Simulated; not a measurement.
**LiMg (Pm-3m): phonon inputs changed**

Wanted: the effect of changed and faulty phonon settings on LiMg (Pm-3m).

Method: DFT PBEsol, scalar-relativistic, plane waves, PAW.

## (1) The structure

It takes space group Pm-3m (No. 221, cubic). The conventional cell has a = 3.414 Å, b = 3.414 Å, c = 3.414 Å, α = 90.00°, β = 90.00°, γ = 90.00°. Nearest to Li lie 8 Mg at 2.96 Å. Nearest to Mg lie 8 Li at 2.96 Å. Farther neighbours are not listed.

## (2) Linear response at the zone centre

The cell comes from relaxations at this level that are not shown. The zone centre comes first: it holds the modes that light can see, as far as symmetry allows. No field response is asked, since the mesh shows no gap.

Input file input.yaml:

```yaml
crystal:
  lattice:
    - [3.4138712483, 0.0, 0.0]
    - [0.0, 3.4138712483, 0.0]
    - [0.0, 0.0, 3.4138712483]
  atoms:
    - { symbol: Li, position: [0.0, 0.0, 0.0] }
    - { symbol: Mg, position: [0.5, 0.5, 0.5] }
kpoints:
  mp_grid: { grid: [12, 12, 12] }
hamiltonian:
  xc: pbesol
scf:
  occupations: { method: methfessel_paxton, width: 0.15 }
output:
  eigenvalues: true
phonons:
  method: dfpt
```

Command:

```console
> dft run input.yaml --threads 4 --pin off --max-ram 7168MiB --backend cpu --events-out ev --progress --plain --runs-dir out
```

Numbers of over 12 decimals in the logs are rounded to 6 here.

The program printed:

```text
Engine: dft, aarch64-unknown-linux-gnu
Pseudopotentials: kind: paw
Pseudopotential: Li, paw, valence charge 3, recommended cutoff 420 eV (normal), Li.paw
Pseudopotential: Mg, paw, valence charge 10, recommended cutoff 420 eV (normal), Mg.paw
Functional definition: PBEsol
  exchange = pbesol_x
  correlation = pbesol_c
Crystal: 2 atoms, lattice volume = 39.787 Å³
Basis set: ecut = 420 eV, 751 PW (Γ), exchange–correlation on 48×48×48 points (8 copies of the dense FFT grid, shifted against one another)
Bands: 11, of which v1, the nominal top of the filled ones, is band 7 counted from 1 (6 counted from 0)
Symmetry: 48 space group operations
k-points: 196 of 1728 (irreducible under 8 space group operations, time reversal used)
Non-local potential: Li, projectors of the file, l = 0: 3, l = 1: 2, l = 2: 1
Non-local potential: Mg, projectors of the file, l = 0: 3, l = 1: 2, l = 2: 1
PAW form: soft (Blöchl's): semilocal exchange-correlation on the pseudo side does not see the compensation charge
PAW frozen core: Mg, regenerated for the run's functional, and the local potential with it (the file was generated under x = pbe(κ = 0.804, μ = 0.219515), c = pbe(β = 0.066725))
PAW one-centre angular grid: Li, 110 points (default); XC on 64 Gauss nodes
PAW one-centre angular grid: Mg, 110 points (default); XC on 64 Gauss nodes
Initial density: superposition of atomic densities (neutral atoms: chi_scale 0, normalization atom), corrected by the library's trained network
Initial wavefunctions: pseudopotential atomic-orbital guess
Functional: x = pbesol(κ = 0.804, μ = 0.123457), c = pbesol(β = 0.046)
SCF iter   1: F=—  HF=-2115.170656 eV  |F-HF|=—  |Δ(HF+E_count)|=         —  Δρ=1.73e-3  dr2=5.83e-4  ethr=1.77e-3  ⟨swp⟩=5.0  Hψ=12575  notcnv=0
preconditioner: auto → none  [insulator: Δε(μ)=0.115 eV  Ē_g=7.460 eV  σ=0.150 eV  W_gap=0.58  n_scr=6 (ndim 8)  ℏωp=10.2 eV  f_vac=0.000  D(μ)=0.74/eV (n_scr^D=0)  ε∞_Penn≈2.9]
SCF iter   2: F=—  HF=-2115.169421 eV  |F-HF|=—  |Δ(HF+E_count)|=   1.24e-3  S|Δr|=    0.00e0  Δρ=6.14e-4  dr2=7.98e-5  ethr=4.48e-6  ⟨swp⟩=2.9  Hψ=5164  notcnv=0
SCF iter   3: F=—  HF=-2115.169277 eV  |F-HF|=—  |Δ(HF+E_count)|=   1.43e-4  S|Δr|=    0.00e0  Δρ=9.23e-5  dr2=1.23e-6  ethr=6.14e-7  ⟨swp⟩=2.0  Hψ=3376  notcnv=0  defer=2
SCF iter   4: F=—  HF=-2115.169278 eV  |F-HF|=—  |Δ(HF+E_count)|=   7.34e-7  S|Δr|=    0.00e0  Δρ=9.40e-5  dr2=1.13e-6  ethr=9.46e-9  ⟨swp⟩=2.0  Hψ=3383  notcnv=0  defer=2
SCF iter   5: F=—  HF=-2115.169276 eV  |F-HF|=—  |Δ(HF+E_count)|=   1.62e-6  S|Δr|=    0.00e0  Δρ=9.20e-6  dr2=1.02e-8  ethr=8.73e-9  ⟨swp⟩=2.0  Hψ=3280  notcnv=0  defer=2
SCF iter   6: F=—  HF=-2115.169276 eV  |F-HF|=—  |Δ(HF+E_count)|=   1.62e-8  S|Δr|=    0.00e0  Δρ=5.96e-7  dr2=6.37e-11  ethr=7.83e-11  ⟨swp⟩=2.0  Hψ=3326  notcnv=0  defer=2
SCF iter   7: F=-2115.169276 eV  HF=-2115.169276 eV  |F-HF|=0.00e0  |Δ(HF+E_count)|=  8.50e-11  S|Δr|=    0.00e0  Δρ=1.37e-8  dr2=4.64e-14  ethr=1.00e-12  ⟨swp⟩=5.8  Hψ=8367  notcnv=0
SCF 1 converged in 7 iterations: F = -2115.169276 eV  dr2 = 4.64e-14
  greatest PAW one-centre occupation: 1.000 electrons in one spin orbital (limit 2), on the Mg atom at site 1 (counted from 0), in its partial waves of l = 0
DFPT response loops at Γ: preconditioner auto → Kerker (q_TF=auto, 2.264 Å⁻¹) (partly filled bands, converged f_vac=0.000); β = 1.00, the filter's whole step (`scf.mixing.beta` (0.50) is not read by the response loops under this deck's `scf.mixing.preconditioner`; to damp them name `kerker` or `kerker_dos`, under which they read `scf.mixing.beta`, and type it under 1.00, their step now; both keys bind the ground state too); Broyden in place of MSR1
SCF converged after 7 iterations
Stability not checked: this state was not tested for a lower state beside it, because cold or Methfessel-Paxton smearing, or corrected tetrahedra, fill the levels in a way that the test cannot read (fill_not_monotonic; see scf.lower_state_search)
Free energy (F): -2115.169276 eV
Harris-Foulkes:  -2115.169276 eV  (|F-HF|=0.00e0)
Internal energy: -2115.170585 eV  (E = F + TS)
E sigma→0 (E₀):  -2115.169604 eV
Entropy (-TS):   0.001309 eV (0.654 meV/atom)
Fermi energy:    3.787122 eV
--- Per-component energies (eV) ---
  E_band       = -454.083968
  E_kinetic    = 96.453319
  E_local      = -1838.562255  (includes V_loc(G=0)·N_el)
  E_nonlocal   = 63.297018
  E_hartree    = 656.507749
  E_xc         = -38.255008
  E_vxc        = -49.591701  (∫ρ·V_xc dr)
  E_paw        = -300.955848  (= ΣΔE_a)
  E_vpaw       = -38.695868  (= ΣTr[D̂ρ^β])
  E_aug_tail   = 0.000016  (compensation charges beyond the density's cutoff)
  E_ewald      = -753.714439
  E_core_change = 0.058862  (= ΣΔE_core)
  E_smearing   = 0.001309  (= −TS)
  E_closure    = 0.000000  (closes the sum)
  Σ components = -2115.169276   (vs F -2115.169276, Δ=0.00e0)
--- Band table (eV; the first three rows and the last of 196) ---
  k-point 0: bands = [... 3 lower, -38.6627, -38.6627, -1.8203, 8.8872, 8.8872, 8.8872, 9.6917, 9.6917]
  k-point 1: bands = [... 3 lower, -38.6627, -38.6627, -1.7418, 7.6010, 8.9673, 8.9673, 9.7773, 11.0053]
  k-point 2: bands = [... 3 lower, -38.6625, -38.6625, -1.5077, 6.0783, 9.2071, 9.2071, 10.0330, 12.5199]
  k-point 195: bands = [... 3 lower, -38.6690, -38.6690, 6.0853, 6.0853, 6.0853, 6.4022, 6.4022, 6.4022]
--- Phonons (Γ-DFPT): 2 representative perturbations + reference, on 196 of 1728 k-points (Σ response iterations 6) ---
  k mesh reduced under 8 symmetry operations, with k and −k counted as one. Each operation leaves every solved perturbation unchanged. A smaller set is not used because it would not reduce the number of displacements times k-points to solve
  ASR residual: 1.623e-5 → 0.000e0 eV/Å²; symmetrization residual: 8.067e-7 eV/Å²
  ASR residual per site (eV/Å²): 9.09e-6 1.62e-5
  Γ frequencies (cm⁻¹): 0.00 0.00 0.00 324.70 324.70 324.70
  non-analytic LO–TO correction: not included (Born effective charges unavailable; polar crystals: no LO–TO splitting at Γ)
```

It took 4 s on 4 threads of Arm Neoverse V2, shared host; peak memory 0.48 GiB; 15 s of CPU time.

The column dr2 measures how far the density is from self-consistency, as an energy; F and HF (Harris–Foulkes) agree once it is small.

Numbers from this step:

```
volume per atom                                         : 19.89 Å³
gap on the k-mesh                                       : 0 eV
sum-rule residual before enforcement                    : 1.62e-5 eV/Å²
point group                                             : m-3m
highest optical mode at the zone centre (no LO-TO term) : 324.7 cm⁻¹
lowest optical zone-centre mode                         : 324.7 cm⁻¹
```

Patterns of degenerate modes are one choice out of their space. The modes at Γ (shares of kinetic energy by element, %):

```tsv
mode	frequency (cm⁻¹)	symmetry	Li %	Mg %
1	0.0	acoustic	22	78
2	0.0	acoustic	22	78
3	0.0	acoustic	22	78
4	324.7	T1u	78	22
5	324.7	T1u	78	22
6	324.7	T1u	78	22
```

Displacements in mode 4 (324.7 cm⁻¹), the largest set to 1:
```
Li1  0.00  0.00  1.00
Mg2  0.00  0.00 -0.29
```

Before it was imposed, the acoustic sum rule was missed by 1.6e-5 eV/Å². Small misses are needed for a sound result but don't prove that mesh and cutoff are converged. The lowest optical mode is real, 325 cm⁻¹.

## (3) Phonons on a q mesh

Stability and thermal properties need the whole zone. Linear response on a 4×4×4 q mesh gives force constants as far as a supercell of that size would.

Edit input.yaml of step 2 so:

```diff
@@ -18 +18,8 @@
   method: dfpt
+  qmesh: [4, 4, 4]
+  temperatures: { t_max: 1000, t_step: 50 }
+  qpath:
+    path:
+      - [[0.0, 0.0, 0.0], [0.0, 0.5, 0.0], [0.5, 0.5, 0.0], [0.0, 0.0, 0.0], [0.5, 0.5, 0.5], [0.0, 0.5, 0.0]]
+      - [[0.5, 0.5, 0.5], [0.5, 0.5, 0.0]]
+    npoints: 10
```

The program printed:

```text
[...]
Crystal: 2 atoms, lattice volume = 39.787 Å³
Basis set: ecut = 420 eV, 751 PW (Γ), exchange–correlation on 48×48×48 points (8 copies of the dense FFT grid, shifted against one another)
Bands: 11, of which v1, the nominal top of the filled ones, is band 7 counted from 1 (6 counted from 0)
Symmetry: 48 space group operations
k-points: 84 of 1728
[...]
SCF iter   1: F=—  HF=-2115.170659 eV  |F-HF|=—  |Δ(HF+E_count)|=         —  Δρ=1.73e-3  dr2=5.84e-4  ethr=1.77e-3  ⟨swp⟩=5.0  Hψ=5390  notcnv=0
[...]
SCF iter   7: F=-2115.169276 eV  HF=-2115.169276 eV  |F-HF|=4.55e-13  |Δ(HF+E_count)|=  8.23e-11  S|Δr|=    0.00e0  Δρ=1.35e-8  dr2=4.50e-14  ethr=1.00e-12  ⟨swp⟩=5.9  Hψ=3594  notcnv=0
SCF 1 converged in 7 iterations: F = -2115.169276 eV  dr2 = 4.50e-14
[...]
phonons: the bands overlap, so this run is a metal and interpolates without the dipole-dipole term. If the crystal is really an insulator or semiconductor, its LO-TO splitting is missing
NSCF: frozen V_eff on 84 k-points
[...]
DFPT response loops at q = (0, 0, 0) (fractional): preconditioner auto → Kerker (q_TF=auto, 2.264 Å⁻¹) (partly filled bands, converged f_vac=0.000); β = 1.00, the filter's whole step (`scf.mixing.beta` (0.50) is not read by the response loops under this deck's `scf.mixing.preconditioner`; to damp them name `kerker` or `kerker_dos`, under which they read `scf.mixing.beta`, and type it under 1.00, their step now; both keys bind the ground state too); Broyden in place of MSR1
[...]
SCF converged after 7 iterations
[...]
Free energy (F): -2115.169276 eV
[...]
Internal energy: -2115.170585 eV  (E = F + TS)
E sigma→0 (E₀):  -2115.169604 eV
Entropy (-TS):   0.001309 eV (0.654 meV/atom)
Fermi energy:    3.787122 eV
[...]
--- Band table (eV; the first three rows and the last of 84) ---
  k-point 0: bands = [... 3 lower, -38.6627, -38.6627, -1.8203, 8.8872, 8.8872, 8.8872, 9.6917, 9.6917]
  k-point 1: bands = [... 3 lower, -38.6627, -38.6627, -1.7418, 7.6010, 8.9673, 8.9673, 9.7773, 11.0053]
  k-point 2: bands = [... 3 lower, -38.6625, -38.6625, -1.5077, 6.0783, 9.2071, 9.2071, 10.0330, 12.5199]
  k-point 83: bands = [... 3 lower, -38.6690, -38.6690, 6.0853, 6.0853, 6.0853, 6.4022, 6.4022, 6.4022]
--- Phonons (Γ-DFPT): 2 representative perturbations + reference (Σ response iterations 6) ---
  ASR residual: 1.582e-5 → 0.000e0 eV/Å²; symmetrization residual: 7.903e-7 eV/Å²
  ASR residual per site (eV/Å²): 9.11e-6 1.58e-5
  Γ frequencies (cm⁻¹): 0.00 0.00 0.00 324.70 324.70 324.70
--- Phonons (arbitrary-q DFPT): 10 irreducible q on the 4×4×4 mesh ---
  q = [0.0000, 0.0000, 0.0000] (star 1, of the zone-centre solve; hermiticity 7.55e-7, symmetrization 1.97e-12): -0.00 0.00 0.00 324.70 324.70 324.70
  q = [0.0000, 0.0000, 0.2500] (star 6, 4 solved perturbations in 1848 linear systems a pass and spin channel, the states on 588 of 1728 k-point pairs; hermiticity 9.74e-7, symmetrization 1.46e-12): 107.32 107.32 112.91 308.57 316.28 316.28
[...]
q = [0.0000, 0.2500, -0.5000] (star 12, 6 solved perturbations on 588 of 1728 k-point pairs; hermiticity 9.54e-7, symmetrization 2.53e-8): 115.61 126.14 157.07 301.20 311.94 312.60
[...]
sum rule: each row above includes the acoustic sum rule's correction from the zone centre's row sums; it moved no ω² by more than (0.60 cm⁻¹)²
  mesh force constants: q→R imaginary residual 3.07e-18; ASR residual 1.582e-5 → 0.000e0 eV/Å²; symmetrization residual 2.665e-15 eV/Å²
  interpolated dispersion: 62 rows × 6 modes
  density of states and harmonic sums: on the 20×20×20 q-mesh, interpolated from the force constants of a 4×4×4 supercell (no non-analytic term)
  largest difference from the sums on the solved wave vectors: F 1.13e-2 eV, S 1.53e-5 and C_V 4.01e-6 eV/K
  zero-point energy: 0.081656 eV/cell   skipped modes (ω ≤ 0): 3   left out of the sums: 6.25e-5 of the cell's modes: C_V's classical limit lies that fraction below 3 k_B per atom; for a crystal, a wire or a layer, F and S can be off by more, and a phonons.interpolated_qmesh denser along its periods is the remedy for the sampling
```

Run time: 1.7 min. Hardware: 4 threads; peak memory 1.1 GiB; 6.6 min of CPU time.

Numbers from this step:

```yaml
sum_rule_residual_before_enforcement: 1.58e-5 eV/Å²
lowest_frequency_on_the_path: 0 cm⁻¹
highest_frequency_on_the_path_or_at_a_solved_wavevector: 328.6 cm⁻¹
mean_frequency: 219.5 cm⁻¹
debye_temperature_second_moment: 442 K
logarithmic_mean_frequency: 198.1 cm⁻¹
lowest_mode_on_the_q_mesh_acoustic_modes_at_gamma_apart: 71.08 cm⁻¹
zero_point_energy_per_atom: 40.83 meV
heat_capacity_at_300_k: 22.48 J/(mol atoms K)
vibrational_entropy_at_300_k: 27.52 J/(mol atoms K)
edges_of_the_widest_gap_between_branches_on_path_and_mesh: 187, 277.8 cm⁻¹
```

Frequencies (cm⁻¹) solved at each irreducible wavevector; negative means imaginary. Frequencies by wavevector, by row:

```tsv
q in reciprocal lattice units	star	mode 1	mode 2	mode 3	mode 4	mode 5	mode 6
0 0 0	1	0	0	0	324.7	324.7	324.7
0 0 0.25	6	107.3	107.3	112.9	308.6	316.3	316.3
0 0 -0.5	3	155.8	155.8	156.3	277.8	305	305
0 0.25 0.25	12	71.1	132.8	151.9	290.6	308.1	323.1
0 0.25 -0.5	12	115.6	126.1	157.1	301.2	311.9	312.6
0 -0.5 -0.5	3	99.1	99.1	159.8	302.3	328.6	328.6
0.25 0.25 0.25	8	127.3	127.3	143.5	296.8	312.4	312.4
0.25 0.25 -0.5	12	119.6	135.8	165.4	296.5	310.6	313.4
0.25 -0.5 -0.5	6	142.7	142.7	161.6	295	314.9	314.9
-0.5 -0.5 -0.5	1	187	187	187	307.3	307.3	307.3
```

Symmetry leaves 10 wavevectors to solve. The lowest mode among them, the acoustic zeros apart, lies at q = (0, 0.25, 0.25) and is real, 71.1 cm⁻¹.

## (4) Test: a supercell key

The change under test: a supercell key. Against the base run the input also has no q mesh and a cap on SCF iterations.

input.yaml, the sections that differ from step 3:

```yaml
scf:
  occupations: { method: methfessel_paxton, width: 0.15 }
  max_iter: 90
phonons:
  method: dfpt
  supercell: [2, 2, 2]
# crystal, kpoints, hamiltonian, output: as in step 3
```

The program printed:

```text
Error: invalid value for `phonons.supercell`: set with method: dfpt — a finite-displacement knob: the key is read under method: fd alone, which displaces atoms in that supercell; dfpt displaces nothing. How far the force constants reach is set under fd by supercell's repeats or qmesh's divisions, and under dfpt by the divisions of qmesh, the mesh of wave vectors that it solves, the costly one; without qmesh dfpt forms no density of states and no thermodynamic sums. Remove supercell
```

It took 0.02 s on 4 threads; peak memory 0.03 GiB.

The input was rejected at the start.

The program's message: “Error: invalid value for `phonons.supercell`: set with method: dfpt — a finite-displacement knob: the key is read under method: fd alone, which displaces atoms in that supercell; dfpt displaces nothin …”

The fault put into the input: a supercell asked of linear response.

## (5) Test: response accuracy high

The change under test: response accuracy high. The key sets when the response loops end. Against the base run the input also has a 2×2×2 q mesh.

input.yaml, the sections that differ from step 4:

```yaml
scf:
  occupations: { method: methfessel_paxton, width: 0.15 }
phonons:
  method: dfpt
  qmesh: [2, 2, 2]
  temperatures: { t_max: 1000, t_step: 50 }
  qpath:
    path:
      - [[0.0, 0.0, 0.0], [0.0, 0.5, 0.0], [0.5, 0.5, 0.0], [0.0, 0.0, 0.0], [0.5, 0.5, 0.5], [0.0, 0.5, 0.0]]
      - [[0.5, 0.5, 0.5], [0.5, 0.5, 0.0]]
    npoints: 10
  response_accuracy: high
# crystal, kpoints, hamiltonian, output: as in step 4
```

The program printed:

```text
[...]
Crystal: 2 atoms, lattice volume = 39.787 Å³
Basis set: ecut = 420 eV, 751 PW (Γ), exchange–correlation on 48×48×48 points (8 copies of the dense FFT grid, shifted against one another)
Bands: 11, of which v1, the nominal top of the filled ones, is band 7 counted from 1 (6 counted from 0)
Symmetry: 48 space group operations
k-points: 84 of 1728
[...]
SCF iter   1: F=—  HF=-2115.170659 eV  |F-HF|=—  |Δ(HF+E_count)|=         —  Δρ=1.73e-3  dr2=5.84e-4  ethr=1.77e-3  ⟨swp⟩=5.0  Hψ=5390  notcnv=0
[...]
SCF iter   7: F=-2115.169276 eV  HF=-2115.169276 eV  |F-HF|=4.55e-13  |Δ(HF+E_count)|=  8.23e-11  S|Δr|=    0.00e0  Δρ=1.35e-8  dr2=4.50e-14  ethr=1.00e-12  ⟨swp⟩=5.9  Hψ=3594  notcnv=0
SCF 1 converged in 7 iterations: F = -2115.169276 eV  dr2 = 4.50e-14
[...]
SCF converged after 7 iterations
[...]
Free energy (F): -2115.169276 eV
[...]
Internal energy: -2115.170585 eV  (E = F + TS)
E sigma→0 (E₀):  -2115.169604 eV
Entropy (-TS):   0.001309 eV (0.654 meV/atom)
Fermi energy:    3.787122 eV
[...]
--- Band table (eV; the first three rows and the last of 84) ---
  k-point 0: bands = [... 3 lower, -38.6627, -38.6627, -1.8203, 8.8872, 8.8872, 8.8872, 9.6917, 9.6917]
  k-point 1: bands = [... 3 lower, -38.6627, -38.6627, -1.7418, 7.6010, 8.9673, 8.9673, 9.7773, 11.0053]
  k-point 2: bands = [... 3 lower, -38.6625, -38.6625, -1.5077, 6.0783, 9.2071, 9.2071, 10.0330, 12.5199]
  k-point 83: bands = [... 3 lower, -38.6690, -38.6690, 6.0853, 6.0853, 6.0853, 6.4022, 6.4022, 6.4022]
[...]
ASR residual: 1.635e-5 → 0.000e0 eV/Å²; symmetrization residual: 2.808e-9 eV/Å²
  ASR residual per site (eV/Å²): 1.04e-5 1.63e-5
  Γ frequencies (cm⁻¹): 0.00 0.00 0.00 324.70 324.70 324.70
--- Phonons (arbitrary-q DFPT): 4 irreducible q on the 2×2×2 mesh ---
[...]
interpolated dispersion: 62 rows × 6 modes
[...]
```

Wall time 22 s (4 threads); peak memory 0.59 GiB.

Numbers from this step:

```
sum-rule residual before enforcement                  : 1.63e-5 eV/Å²
mean frequency                                        : 221.9 cm⁻¹
Debye temperature (second moment)                     : 446 K
logarithmic mean frequency                            : 199.7 cm⁻¹
lowest mode on the q mesh (acoustic modes at Γ apart) : 99.13 cm⁻¹
zero-point energy per atom                            : 41.27 meV
heat capacity at 300 K                                : 22.43 J/(mol atoms K)
vibrational entropy at 300 K                          : 27.34 J/(mol atoms K)
```

Frequencies (cm⁻¹) solved at each irreducible wavevector; negative means imaginary. Frequencies by wavevector, by row:

```tsv
q in reciprocal lattice units	star	mode 1	mode 2	mode 3	mode 4	mode 5	mode 6
0 0 0	1	0	0	0	324.7	324.7	324.7
0 0 -0.5	3	155.8	155.8	156.3	277.8	305	305
0 -0.5 -0.5	3	99.1	99.1	159.8	302.3	328.6	328.6
-0.5 -0.5 -0.5	1	187	187	187	307.3	307.3	307.3
```

Patterns of degenerate modes are one choice out of their space. The modes at Γ (shares of kinetic energy by element, %):

```tsv
mode	frequency (cm⁻¹)	symmetry	Li %	Mg %
1	0.0	acoustic	22	78
2	0.0	acoustic	22	78
3	0.0	acoustic	22	78
4	324.7	T1u	78	22
5	324.7	T1u	78	22
6	324.7	T1u	78	22
```

With response accuracy high the modes at Γ move by less than 0.1 cm⁻¹.

[end of part 1 of 2]

[Logs are printed without paths, hosts, clocks, repeated set-up lines and the standing remarks that a program may print on its own settings, such as how far it seeks lower states.]

[Hosts, paths, dates, database ids (printed as entryN), source tags and the programs' standing remarks are cut or masked in the printed files.]
